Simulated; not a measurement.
# SiC (F-43m): Ag_Si, q = +1

One charge state (+1) of a substitutional impurity in SiC (F-43m), run in a cell of 54 host atoms with 1 Si taken out and 1 Ag put in.

Program: an electronic-structure code. Level of theory: plane-wave PAW DFT, r2SCAN; relaxation and single points of a defect supercell at fixed charge in a uniform background. Results are calculated unless marked as measured.

### 1. Set-up

The cell holds 54 atoms: 26 Si, 27 C and 1 Ag. Cell: a = 9.242 Å, b = 9.242 Å, c = 9.242 Å, α = 60.0°, β = 60.0°, γ = 60.0°. It derives from SiC (space group F-43m). Nearest the centre at fractional (0.333, 0.667, 0.667): Ag35 at 0.00 Å, C30 at 1.89 Å, C34 at 1.89 Å, C36 at 1.89 Å, C18 at 1.89 Å, Si25 at 3.08 Å, Si23 at 3.08 Å, Si13 at 3.08 Å. The cell carries charge +1.

Screening for the image-charge correction: ε∞ = 7.06, ε0 = 10.43, computed on the host (DFPT, PBEsol, on the r2SCAN cell), and a cell off the functional's own equilibrium shifts the ionic part.

The cell's shortest repeat is 9.2 Å.

### 2. Relaxation, r2SCAN

Each atom starts 0.05 Å or so off its site in a random direction: a symmetric start keeps its symmetry, and would miss off-centre moves and Jahn–Teller distortions. Forces are taken on a 2×2×2 shifted mesh. The cell holds 1 electron fewer than the neutral one, with a uniform background that keeps it neutral on the whole.

qp1.relax/input.yaml

```yaml
crystal:
  lattice:
    - [0.0, 6.53488873, 6.53488873]
    - [6.53488873, 0.0, 6.53488873]
    - [6.53488873, 6.53488873, 0.0]
  atoms:
    - { symbol: Si, position: [0.0, 0.0, 0.0] }
    - { symbol: C, position: [0.08333333, 0.08333333, 0.08333333] }
    - { symbol: Si, position: [0.0, 0.0, 0.33333333] }
    - { symbol: C, position: [0.08333333, 0.08333333, 0.41666667] }
    - { symbol: Si, position: [0.0, 0.0, 0.66666667] }
    - { symbol: C, position: [0.08333333, 0.08333333, 0.75] }
    - { symbol: Si, position: [0.0, 0.33333333, 0.0] }
    - { symbol: C, position: [0.08333333, 0.41666667, 0.08333333] }
    - { symbol: Si, position: [0.0, 0.33333333, 0.33333333] }
    - { symbol: C, position: [0.08333333, 0.41666667, 0.41666667] }
    - { symbol: Si, position: [0.0, 0.33333333, 0.66666667] }
    - { symbol: C, position: [0.08333333, 0.41666667, 0.75] }
    - { symbol: Si, position: [0.0, 0.66666667, 0.0] }
    - { symbol: C, position: [0.08333333, 0.75, 0.08333333] }
    - { symbol: Si, position: [0.0, 0.66666667, 0.33333333] }
    - { symbol: C, position: [0.08333333, 0.75, 0.41666667] }
    - { symbol: Si, position: [0.0, 0.66666667, 0.66666667] }
    - { symbol: C, position: [0.08333333, 0.75, 0.75] }
    - { symbol: Si, position: [0.33333333, 0.0, 0.0] }
    - { symbol: C, position: [0.41666667, 0.08333333, 0.08333333] }
    - { symbol: Si, position: [0.33333333, 0.0, 0.33333333] }
    - { symbol: C, position: [0.41666667, 0.08333333, 0.41666667] }
    - { symbol: Si, position: [0.33333333, 0.0, 0.66666667] }
    - { symbol: C, position: [0.41666667, 0.08333333, 0.75] }
    - { symbol: Si, position: [0.33333333, 0.33333333, 0.0] }
    - { symbol: C, position: [0.41666667, 0.41666667, 0.08333333] }
    - { symbol: Si, position: [0.33333333, 0.33333333, 0.33333333] }
    - { symbol: C, position: [0.41666667, 0.41666667, 0.41666667] }
    - { symbol: Si, position: [0.33333333, 0.33333333, 0.66666667] }
    - { symbol: C, position: [0.41666667, 0.41666667, 0.75] }
    - { symbol: Si, position: [0.33333333, 0.66666667, 0.0] }
    - { symbol: C, position: [0.41666667, 0.75, 0.08333333] }
    - { symbol: Si, position: [0.33333333, 0.66666667, 0.33333333] }
    - { symbol: C, position: [0.41666667, 0.75, 0.41666667] }
    - { symbol: Ag, position: [0.33333333, 0.66666667, 0.66666667] }
    - { symbol: C, position: [0.41666667, 0.75, 0.75] }
    - { symbol: Si, position: [0.66666667, 0.0, 0.0] }
    - { symbol: C, position: [0.75, 0.08333333, 0.08333333] }
    - { symbol: Si, position: [0.66666667, 0.0, 0.33333333] }
    - { symbol: C, position: [0.75, 0.08333333, 0.41666667] }
    - { symbol: Si, position: [0.66666667, 0.0, 0.66666667] }
    - { symbol: C, position: [0.75, 0.08333333, 0.75] }
    - { symbol: Si, position: [0.66666667, 0.33333333, 0.0] }
    - { symbol: C, position: [0.75, 0.41666667, 0.08333333] }
    - { symbol: Si, position: [0.66666667, 0.33333333, 0.33333333] }
    - { symbol: C, position: [0.75, 0.41666667, 0.41666667] }
    - { symbol: Si, position: [0.66666667, 0.33333333, 0.66666667] }
    - { symbol: C, position: [0.75, 0.41666667, 0.75] }
    - { symbol: Si, position: [0.66666667, 0.66666667, 0.0] }
    - { symbol: C, position: [0.75, 0.75, 0.08333333] }
    - { symbol: Si, position: [0.66666667, 0.66666667, 0.33333333] }
    - { symbol: C, position: [0.75, 0.75, 0.41666667] }
    - { symbol: Si, position: [0.66666667, 0.66666667, 0.66666667] }
    - { symbol: C, position: [0.75, 0.75, 0.75] }
  host:
    repeats: [3, 3, 3]
    atoms:
      - { symbol: Si, position: [0.0, 0.0, 0.0] }
      - { symbol: C, position: [0.25, 0.25, 0.25] }
total_charge: 1
basis:
  ecutwfc: 500
  xc_grid: 2
hamiltonian:
  xc: r2scan
  pseudopotentials: { kind: paw, paw: { folder: soft_1 } }
kpoints:
  mp_grid: { grid: [2, 2, 2], shift: [0.5, 0.5, 0.5] }
scf:
  occupations: { method: fixed }
  max_iter: 60
output:
  forces: true
  charged_corrections:
    epsilon: 7.06
    static_epsilon: 10.43
    defect_position: [0.333333, 0.666667, 0.666667]
relax:
  f_tol: 0.02
  max_steps: 80
  random_displacement: { amplitude: 0.05, seed: 1654 }
checkpoint:
  write: "../qp1.relax.run"
  compress: false
  write_wavefunctions: true
  write_every: 100000
```

On the command line:

```console
> dft run input.yaml --threads 4 --pin off --max-ram 7536MiB --backend cpu --events-out ev --progress --plain --runs-dir out
```

Numbers of over 12 decimals in the logs are rounded to 6 here.

What it wrote:

```text
[... repeated set-up lines and file paths are left out, and long positions are rounded to six places ...]
Engine: dft, aarch64-unknown-linux-gnu
Pseudopotentials: kind: paw
Pseudopotential: Si, paw, valence charge 4, recommended cutoff 500 eV (meta_gga), soft_1/Si.paw
Pseudopotential: C, paw, valence charge 4, recommended cutoff 500 eV (meta_gga), soft_1/C.paw
Pseudopotential: Ag, paw, valence charge 19, recommended cutoff 500 eV (meta_gga), soft_1/Ag.paw
Functional definition: r2SCAN
  parameter k0 = 0.174
  parameter k1 = 0.065
  parameter a1 = 4.9479
  exchange = r2scan_x(k0 = k0, k1 = k1, a1 = a1)
  correlation = r2scan_c
Crystal: 54 atoms, lattice volume = 558.142 Å³
Basis set: ecut = 500 eV, 14163 PW (Γ), exchange–correlation on 144×144×144 points (8 copies of the dense FFT grid, shifted against one another)
Bands: 169, of which v1, the nominal top of the filled ones, is band 115 counted from 1 (114 counted from 0)
Symmetry: 1 space group operations
k-points: 4 of 8 (time reversal used)
Non-local potential: Si, projectors of the file, l = 0: 2, l = 1: 2, l = 2: 1
Non-local potential: C, projectors of the file, l = 0: 2, l = 1: 2, l = 2: 1
Non-local potential: Ag, projectors of the file, l = 0: 3, l = 1: 2, l = 2: 2, l = 3: 1
PAW form: soft (Blöchl's): semilocal exchange-correlation on the pseudo side does not see the compensation charge
PAW frozen core: Si, regenerated for the run's functional (the file was generated under x = pbe(κ = 0.804, μ = 0.219515), c = pbe(β = 0.066725))
PAW frozen core: C, regenerated for the run's functional (the file was generated under x = pbe(κ = 0.804, μ = 0.219515), c = pbe(β = 0.066725))
PAW frozen core: Ag, regenerated for the run's functional (the file was generated under x = pbe(κ = 0.804, μ = 0.219515), c = pbe(β = 0.066725))
PAW one-centre angular grid: Si, 302 points (default); XC on 160 Gauss nodes
PAW one-centre angular grid: C, 302 points (default); XC on 219 of its mesh's 2255 points in the sphere
PAW one-centre angular grid: Ag, 590 points (default); XC on 160 Gauss nodes
Initial density: superposition of atomic densities (chi_scale 0.1, normalization cell, long waves kept (reshape's long-wave potential 0.08 eV rms))
Initial wavefunctions: pseudopotential atomic-orbital guess
Functional: x = r2scan, c = r2scan; τ floored in thin density (d = 2e-4 eV/Å³)
SCF iter   1: F=—  HF=-31061.232219 eV  |F-HF|=—  |Δ(HF+E_count)|=         —  Δρ=1.36e-1  dr2=1.29e2  dr2_τ=1.39e1  ethr=3.10e-3  ⟨swp⟩=4.0  Hψ=2318  notcnv=0  defer=208
preconditioner: auto → Resta (q_TF=auto, 2.354 Å⁻¹)  ε∞=4.1  [insulator: Δε(μ)=0.003 eV  Ē_g=13.392 eV  n_scr=112 (ndim 8)  ℏωp=23.4 eV  f_vac=0.000  ε∞_Penn≈4.1]
SCF iter   2: F=—  HF=-31030.478420 eV  |F-HF|=—  |Δ(HF+E_count)|=    3.08e1  Δρ=5.26e-2  dr2=1.48e1  dr2_τ=1.70e0  ethr=3.10e-3  ⟨swp⟩=3.2  Hψ=1482  notcnv=0  defer=208
SCF iter   3: F=—  HF=-31030.890131 eV  |F-HF|=—  |Δ(HF+E_count)|=   4.12e-1  Δρ=2.78e-2  dr2=4.19e0  dr2_τ=2.31e-1  ethr=3.10e-3  ⟨swp⟩=3.0  Hψ=1187  notcnv=0  defer=205
SCF iter   4: F=—  HF=-31030.767962 eV  |F-HF|=—  |Δ(HF+E_count)|=   1.22e-1  Δρ=1.20e-2  dr2=5.92e-1  dr2_τ=2.65e-2  ethr=1.82e-3  ⟨swp⟩=3.0  Hψ=1130  notcnv=0  defer=208
SCF iter   5: F=—  HF=-31030.825570 eV  |F-HF|=—  |Δ(HF+E_count)|=   5.76e-2  Δρ=1.67e-3  dr2=1.24e-2  dr2_τ=6.38e-4  ethr=2.57e-4  ⟨swp⟩=2.8  Hψ=976  notcnv=0  defer=208
SCF iter   6: F=—  HF=-31030.829524 eV  |F-HF|=—  |Δ(HF+E_count)|=   3.95e-3  Δρ=4.57e-4  dr2=1.79e-3  dr2_τ=1.66e-4  ethr=5.40e-6  ⟨swp⟩=2.0  Hψ=873  notcnv=0  defer=208
SCF iter   7: F=—  HF=-31030.829242 eV  |F-HF|=—  |Δ(HF+E_count)|=   2.82e-4  Δρ=1.53e-4  dr2=1.83e-4  dr2_τ=1.36e-5  ethr=7.79e-7  ⟨swp⟩=2.2  Hψ=1010  notcnv=0  defer=208
SCF iter   8: F=—  HF=-31030.829245 eV  |F-HF|=—  |Δ(HF+E_count)|=   2.83e-6  Δρ=5.17e-5  dr2=1.89e-5  dr2_τ=1.90e-6  ethr=7.94e-8  ⟨swp⟩=2.0  Hψ=875  notcnv=0  defer=208
SCF iter   9: F=-31030.829246 eV  HF=-31030.829247 eV  |F-HF|=4.89e-7  |Δ(HF+E_count)|=   1.31e-6  Δρ=1.52e-5  dr2=1.62e-6  dr2_τ=1.62e-7  ethr=4.35e-9  ⟨swp⟩=4.0  Hψ=2007  notcnv=0
SCF 1 converged in 9 iterations: F = -31030.829246 eV  dr2 = 1.62e-6
  greatest PAW one-centre occupation: 1.005 electrons in one spin orbital (limit 2), on the Ag atom at site 34 (counted from 0), in its partial waves of l = 0
relax step   1: F+E_penalty+E_count = -31030.82924611 eV  Δ(F+E_penalty+E_count) = +0.000e0 eV  max|allowed force component| = 4.495e0 eV/Å  Δτ_max = 0.0000 Å  (9 SCF iters, dr2 threshold 1.00e-5 eV, accepted)
[... the SCF cycles and remarks between the steps are left out from here to the last step ...]
relax step   2: F+E_penalty+E_count = -31033.58690014 eV  Δ(F+E_penalty+E_count) = -2.758e0 eV  max|allowed force component| = 1.995e0 eV/Å  Δτ_max = 0.1268 Å  (6 SCF iters, dr2 threshold 1.00e-4 eV, accepted)
relax step   3: F+E_penalty+E_count = -31034.39124521 eV  Δ(F+E_penalty+E_count) = -8.043e-1 eV  max|allowed force component| = 2.963e-1 eV/Å  Δτ_max = 0.1081 Å  (6 SCF iters, dr2 threshold 1.00e-4 eV, accepted)
relax step   4: F+E_penalty+E_count = -31034.40363927 eV  Δ(F+E_penalty+E_count) = -1.239e-2 eV  max|allowed force component| = 4.460e-2 eV/Å  Δτ_max = 0.0193 Å  (5 SCF iters, dr2 threshold 5.49e-6 eV, accepted)
SCF iter   1: F=—  HF=-31034.404148 eV  |F-HF|=—  |Δ(HF+E_count)|=         —  Δρ=1.95e-4  dr2=2.44e-4  dr2_τ=3.59e-4  ethr=1.64e-6  ⟨swp⟩=5.8  Hψ=1531  notcnv=0  defer=208
SCF iter   2: F=—  HF=-31034.404294 eV  |F-HF|=—  |Δ(HF+E_count)|=   1.45e-4  Δρ=9.69e-5  dr2=5.06e-5  dr2_τ=1.30e-6  ethr=1.06e-7  ⟨swp⟩=2.0  Hψ=1168  notcnv=0  defer=208
SCF iter   3: F=—  HF=-31034.404044 eV  |F-HF|=—  |Δ(HF+E_count)|=   2.49e-4  Δρ=4.43e-5  dr2=1.21e-5  dr2_τ=7.82e-7  ethr=2.20e-8  ⟨swp⟩=2.0  Hψ=949  notcnv=0  defer=188
SCF iter   4: F=—  HF=-31034.404043 eV  |F-HF|=—  |Δ(HF+E_count)|=   1.14e-6  Δρ=1.47e-5  dr2=1.15e-6  dr2_τ=8.91e-8  ethr=5.25e-9  ⟨swp⟩=2.0  Hψ=949  notcnv=0  defer=188
SCF iter   5: F=—  HF=-31034.404043 eV  |F-HF|=—  |Δ(HF+E_count)|=   6.93e-8  Δρ=4.73e-6  dr2=1.04e-7  dr2_τ=4.98e-9  ethr=5.00e-10  ⟨swp⟩=2.0  Hψ=949  notcnv=0  defer=188
SCF iter   6: F=-31034.404043 eV  HF=-31034.404043 eV  |F-HF|=5.54e-9  |Δ(HF+E_count)|=   4.46e-8  Δρ=1.30e-6  dr2=1.26e-8  dr2_τ=1.15e-9  ethr=4.35e-11  ⟨swp⟩=4.0  Hψ=1936  notcnv=0
SCF 5 converged in 6 iterations: F = -31034.404043 eV  dr2 = 1.26e-8
relax step   5: F+E_penalty+E_count = -31034.40404327 eV  Δ(F+E_penalty+E_count) = -4.040e-4 eV  max|allowed force component| = 7.590e-3 eV/Å  Δτ_max = 0.0016 Å  (6 SCF iters, accepted)
NSCF: frozen V_eff on 4 k-points
the band table was solved once a step of the walk had ended and its energy, with any forces and stress, was formed, with the checks that follow a solve (3855 applications of the Hamiltonian). They found nothing against the state; [...]
iter 1 solved again at ethr=5.48e-12 eV; its pass at ethr=3.10e-3 eV (dr2=1.26e-8 eV) is discarded
SCF iter   1: F=—  HF=-31034.404043 eV  |F-HF|=—  |Δ(HF+E_count)|=         —  Δρ=1.30e-6  dr2=1.26e-8  dr2_τ=1.15e-9  ethr=5.48e-12  ⟨swp⟩=1.0  Hψ=1888  notcnv=0
SCF iter   2: F=-31034.404043 eV  HF=-31034.404043 eV  |F-HF|=7.35e-10  |Δ(HF+E_count)|=  1.02e-10  Δρ=6.00e-7  dr2=1.81e-9  dr2_τ=2.38e-10  ethr=5.47e-12  ⟨swp⟩=3.0  Hψ=1552  notcnv=0
SCF 6 converged in 2 iterations: F = -31034.404043 eV  dr2 = 1.81e-9
NSCF: frozen V_eff on 4 k-points
the band table was solved once a step of the walk had ended and its energy, with any forces and stress, was formed, with the checks that follow a solve (2499 applications of the Hamiltonian). They found nothing against the state; [...]
SCF converged after 2 iterations
Free energy (F): -31034.404043 eV
Harris-Foulkes:  -31034.404043 eV  (|F-HF|=7.35e-10)
Internal energy: -31034.404043 eV  (E = F + TS)
E sigma→0 (E₀):  -31034.404043 eV
Fermi energy:    10.204469 eV
--- Per-component energies (eV) ---
  E_band       = 316.673361
  E_kinetic    = 4019.479640
  E_local      = -6444.254399  (includes V_loc(G=0)·N_el)
  E_nonlocal   = 1201.181653
  E_hartree    = 2741.683775
  E_xc         = -2826.264391
  E_vxc        = -3337.085313  (∫ρ·V_xc dr)
  E_paw        = -20194.088215  (= ΣΔE_a)
  E_vpaw       = -767.520343  (= ΣTr[D̂ρ^β])
  E_aug_tail   = 0.000529  (compensation charges beyond the density's cutoff)
  E_vtau       = 161.505106  (kinetic-family band-sum trace: ∫τ·v_τ [+ j·A + Jᵃ·Aᵃ] dr)
  E_ewald      = -9528.977175
  E_core_change = -3.165461  (= ΣΔE_core)
  E_smearing   = -0.000000  (= −TS)
  E_closure    = -0.000000  (closes the sum)
  E_deformation_potential = 18.312520  (in the stress; not in F)
  Σ components = -31034.404043   (vs F -31034.404043, Δ=0.00e0)
--- Forces (eV/Å), atoms counted from 1 ---
  atom   1  Si    -0.00236697     0.00171135    -0.00123227
  atom   2  C      0.00031421     0.00065708     0.00014322
  [... 2 atoms left out ...]
  atom   5  Si     0.00229235    -0.00522085    -0.00522219
  [... 7 atoms left out ...]
  atom  13  Si     0.00013388    -0.00353310    -0.00144511
  [... 4 atoms left out ...]
  atom  18  C     -0.00037370     0.00394953     0.00119442
  [... 4 atoms left out ...]
  atom  23  Si    -0.00065701     0.00293740     0.00165752
  [... 6 atoms left out ...]
  atom  30  C      0.00379927     0.00097252     0.00372356
  atom  31  Si    -0.00197172    -0.00034344    -0.00363310
  [... 2 atoms left out ...]
  atom  34  C      0.00030963     0.00242719     0.00047091
  atom  35  Ag    -0.00028884    -0.00277860     0.00133326
  atom  36  C     -0.00208559     0.00390782     0.00286757
  [... 16 atoms left out ...]
  atom  53  Si     0.00154744    -0.00447600    -0.00034714
  [... 1 atom left out ...]
  max |Σ_I F_I| component: 9.55e-3 eV/Å
--- Charged-cell corrections in eV (Makov–Payne, q = +1.000 e, ε = 10.430) ---
  F (periodic)     = -31034.404043  (uncorrected; the corrections below are reported, never added to it)
  E_corr1          = +0.242156  (monopole, q²α_M/2εL)
  F Makov-Payne    = -31034.161887  (F + E_corr1; no measured alignment; for a localised charge, not one spread in a band: unchecked)
  no potential alignment in this run, which stands beside a crystal: run the host's input off dft write-host-input, and read the two finished runs by dft place-levels (neither reads a slab, a wire or a sheet, whose cell leaves a vacuum)
--- Band table (eV) ---
  k-point 0: bands = ["-85.3325", "-47.9103", "-47.9102", "-47.9098", [... 161 left out ...] "18.6053", "18.6084", "18.6458", "18.6462"]
  k-point 1: bands = ["-85.3325", "-47.9103", "-47.9102", "-47.9098", [... 161 left out ...] "18.3180", "18.3512", "18.3920", "18.4424"]
  [... further k-points left out ...]
--- Relaxed structure (5 steps of the walk, 5 accepted, 0 SCFs on fresh bases) ---
  F+E_penalty+E_count = -31034.40404327 eV   max|allowed force component| = 7.590e-3 eV/Å
  atoms:
    - { symbol: Si, position: [-0.001112, -0.000212, 0.000960] }
    - { symbol: C, position: [0.082419, 0.082902, 0.084102] }
    [... 2 atoms left out ...]
    - { symbol: Si, position: [-0.001690, 0.003742, 0.665781] }
    [... 7 atoms left out ...]
    - { symbol: Si, position: [-0.001705, 0.664576, 0.004959] }
    [... 4 atoms left out ...]
    - { symbol: C, position: [0.050868, 0.760347, 0.761537] }
    [... 4 atoms left out ...]
    - { symbol: Si, position: [0.330921, 0.003344, 0.665854] }
    [... 6 atoms left out ...]
    - { symbol: C, position: [0.426623, 0.384549, 0.761518] }
    - { symbol: Si, position: [0.330957, 0.664707, 0.004498] }
    [... 2 atoms left out ...]
    - { symbol: C, position: [0.426596, 0.760324, 0.385841] }
    - { symbol: Ag, position: [0.331767, 0.665428, 0.666748] }
    - { symbol: C, position: [0.426036, 0.759833, 0.760973] }
    [... 16 atoms left out ...]
    - { symbol: Si, position: [0.669595, 0.664677, 0.665872] }
    [... 1 atom left out ...]
```

The job ended after 2 min (4 threads of Arm Neoverse V2, shared host; peak memory 2.9 GiB).

Step by step:

| step | energy less that of the first step (eV) | largest force component (eV/Å) |
| --- | --- | --- |
| 1 | 0.0000 | 4.4948 |
| 2 | -2.7577 | 1.9945 |
| 3 | -3.5620 | 0.2963 |
| 4 | -3.5744 | 0.0446 |
| 5 | -3.5748 | 0.0076 |

The atoms that moved most (Å, from the sites as typed, ahead of the random displacement, the mean shift of all atoms taken out):

| atom | dx | dy | dz | length |
| --- | --- | --- | --- | --- |
| C30 | -0.136 | 0.141 | -0.136 | 0.239 |
| C18 | 0.141 | -0.136 | -0.136 | 0.238 |
| C34 | -0.136 | -0.136 | 0.141 | 0.238 |
| C36 | 0.134 | 0.134 | 0.134 | 0.232 |
| Si13 | 0.017 | 0.022 | -0.016 | 0.032 |
| Si47 | -0.016 | 0.017 | 0.022 | 0.032 |
| Si51 | -0.016 | 0.022 | 0.017 | 0.032 |
| Si5 | 0.017 | -0.016 | 0.022 | 0.032 |

The largest force component ends at 0.0076 eV/Å, within the tolerance of 0.02 eV/Å. The energy fell by 3.57 eV, counted from the randomly displaced start.

Neighbours of Ag35 at the end:

| atom | distance (Å) |
| --- | --- |
| C30 | 2.120 |
| C18 | 2.120 |
| C34 | 2.120 |
| C36 | 2.135 |
| Si29 | 3.092 |
| Si17 | 3.093 |
| Si33 | 3.093 |
| Si25 | 3.103 |
| Si13 | 3.104 |
| Si47 | 3.104 |
| Si51 | 3.104 |
| Si5 | 3.104 |
| Si21 | 3.105 |
| Si31 | 3.114 |
| Si53 | 3.115 |
| Si23 | 3.115 |

(Continued in part 2 of 2.)

[Logs are printed without paths, hosts, clocks, repeated set-up lines and the standing remarks that a program may print on its own settings, such as how far it seeks lower states.]

[Hosts, paths, dates, database ids (printed as entryN), source tags and the programs' standing remarks are cut or masked in the printed files.]

[A defect's name tells the site on which it was built; relaxed atoms can leave that site.]

[For some hosts the program warned that the k-mesh of the response run may be too coarse for force constants and the static dielectric constant; such warnings are not shown here.]
